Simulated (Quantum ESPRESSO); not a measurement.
```cif
data_bacd2p2
_symmetry_space_group_name_H-M 'P-3m1'
_symmetry_Int_Tables_number 164
_cell_length_a 4.3737
_cell_length_b 4.3737
_cell_length_c 7.4788
_cell_angle_alpha 90.000
_cell_angle_beta 90.000
_cell_angle_gamma 120.000
_cell_volume 123.90
loop_
_atom_site_label
_atom_site_type_symbol
_atom_site_symmetry_multiplicity
_atom_site_Wyckoff_symbol
_atom_site_fract_x
_atom_site_fract_y
_atom_site_fract_z
_atom_site_occupancy
Ba1 Ba 1 a 0.00000 0.00000 0.00000 1
Cd1 Cd 2 d 0.66667 0.33333 0.36863 1
P1 P 2 d 0.66667 0.33333 0.73477 1
_calc_subject 'BaCd2P2 (P-3m1): cell and dielectric tensors by ph.x'
_calc_method 'Quantum ESPRESSO plane-wave DFT, PBEsol, GBRV 1.5 PBEsol potentials; DFPT dielectric tensors, Born charges and zone-centre modes of the host (and 1 further level or step)'
_calc_program 'Quantum ESPRESSO 7.5'
_calc_settings_of_one_run 'pp set GBRV 1.5 PBEsol, k points 6x6x4 Gamma-centred, cutoff 544.228 eV, 26 bands, valence P: 5.0, Cd: 12.0, Ba: 10.0 e, potential kinds P: us, Cd: us, Ba: us, cell from relaxed with Quantum ESPRESSO at this level in an earlier run'
_calc_cost '2 runs, 16 min in all on 4 MPI ranks of AMD EPYC 7R13 (Zen 3), shared host (the runs of this entry)'
_calc_electronic_dielectric_constant_mean '16.11'
_calc_static_dielectric_constant_mean '26.41'
_calc_lowest_optical_mode '69 cm⁻¹'
_calc_highest_optical_mode_without_the_long_range_field '257 cm⁻¹'
```

[Logs are printed without paths, hosts, clocks, repeated set-up lines and the standing remarks that a program may print on its own settings, such as how far it seeks lower states.]

[Hosts, paths, dates, database ids (printed as entryN), source tags and the programs' standing remarks are cut or masked in the printed files.]
